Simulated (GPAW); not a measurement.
An input for GPAW 26.7.0 (ZrSe2 (P-3m1)):

```python
import json
import numpy as np
from gpaw.mpi import world
from gpaw import GPAW

calc = GPAW('gs.gpw').fixed_density(kpts={'size': (6, 6, 4), 'gamma': True},
    parallel={'domain': 1, 'band': 1},
    txt='nscf.txt')
calc.diagonalize_full_hamiltonian(nbands=185)
calc.write('full.gpw', mode='all')
res = {}
kpts = calc.get_ibz_k_points()
res['kpts'] = kpts
res['eigenvalues'] = [calc.get_eigenvalues(kpt=k) for k in range(len(kpts))]
res['n_electrons'] = calc.get_number_of_electrons()

if world.rank == 0:
    with open('result.json', 'w') as f:
        json.dump(res, f, default=lambda x: x.tolist())
```

The database entry behind the starting cell differs from later determinations by our own check (c about 0.8 % long), so it need not match the best structure at ambient conditions.

```sh
mpirun -n 4 gpaw python run.py
```

The stored states that it reads are on a 6×6×4 mesh. Symmetry: P-3m1, No. 164, trigonal system. The conventional cell has a = 3.798 Å, b = 3.798 Å, c = 6.192 Å, α = 90.00°, β = 90.00°, γ = 120.00°. Nearest to Zr lie 6 Se at 2.68 Å. Nearest to Se lie 3 Zr at 2.68 Å. Farther neighbours and most contacts between anions are not listed.

Question: Estimate wall time and host memory on 4 MPI ranks of Arm Neoverse V2, shared host.

It took 28 s; on shared hardware allow 14 s to 56 s. Peak host memory was 1.6 GiB.

[Paths, hosts, dates, memory and timing lines, banners, echoed tables and standing remarks are left out of the program output.]

[Logs are printed without paths, hosts, clocks, repeated set-up lines and the standing remarks that a program may print on its own settings, such as how far it seeks lower states.]

[Runs of the session that timed out or met a known fault of the program may be left out.]

[Hosts, paths, dates, database ids (printed as entryN), source tags and the programs' standing remarks are cut or masked in the printed files.]
